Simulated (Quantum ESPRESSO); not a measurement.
# Calculated records

AlP (F-43m): cell and dielectric tensors by ph.x. The structure is cubic, space group F-43m (No. 216). Conventional cell: a = 5.468 Å, b = 5.468 Å, c = 5.468 Å, α = 90.00°, β = 90.00°, γ = 90.00°. Al has 4 P at 2.37 Å nearest. Nearest to P lie 4 Al at 2.37 Å. Farther neighbours are not listed. The calculation used Quantum ESPRESSO plane-wave DFT, PBEsol, GBRV 1.5 PBEsol potentials; DFPT dielectric tensors, Born charges and zone-centre modes of the host (and 1 further level or step) in Quantum ESPRESSO 7.5, with pp set GBRV 1.5 PBEsol, k points 8x8x8 Gamma-centred, cutoff 544.228 eV, 8 bands, potential files P: p_pbesol_v1.5.uspp.F.UPF, Al: al_pbesol_v1.uspp.F.UPF, valence P: 5.0, Al: 3.0 e, potential kinds P: us, Al: us, cell from relaxed with Quantum ESPRESSO at this level in an earlier run in one of its runs. The electronic dielectric constant, mean is 8.58, the static dielectric constant, mean is 10.80 and the lowest optical mode is 435 cm⁻¹. The highest optical mode without the long-range field is 435 cm⁻¹. It took 2 runs, 43 s in all on 4 MPI ranks of Arm Neoverse V1, shared host (the runs of this entry). The electrons alone screen by 8.58 on average and the ions raise this to 10.80, so the ions give 21 % of the static constant. All optical modes are real, so the cell is stable against zone-centre distortions; other wavevectors weren't tested.

```
CELL_PARAMETERS angstrom
0.00000 2.73379 2.73379
2.73379 0.00000 2.73379
2.73379 2.73379 0.00000
ATOMIC_POSITIONS crystal
Al 0.00000 0.00000 0.00000
P 0.25000 0.25000 0.25000
```

[Logs are printed without paths, hosts, clocks, repeated set-up lines and the standing remarks that a program may print on its own settings, such as how far it seeks lower states.]

[Hosts, paths, dates, database ids (printed as entryN), source tags and the programs' standing remarks are cut or masked in the printed files.]
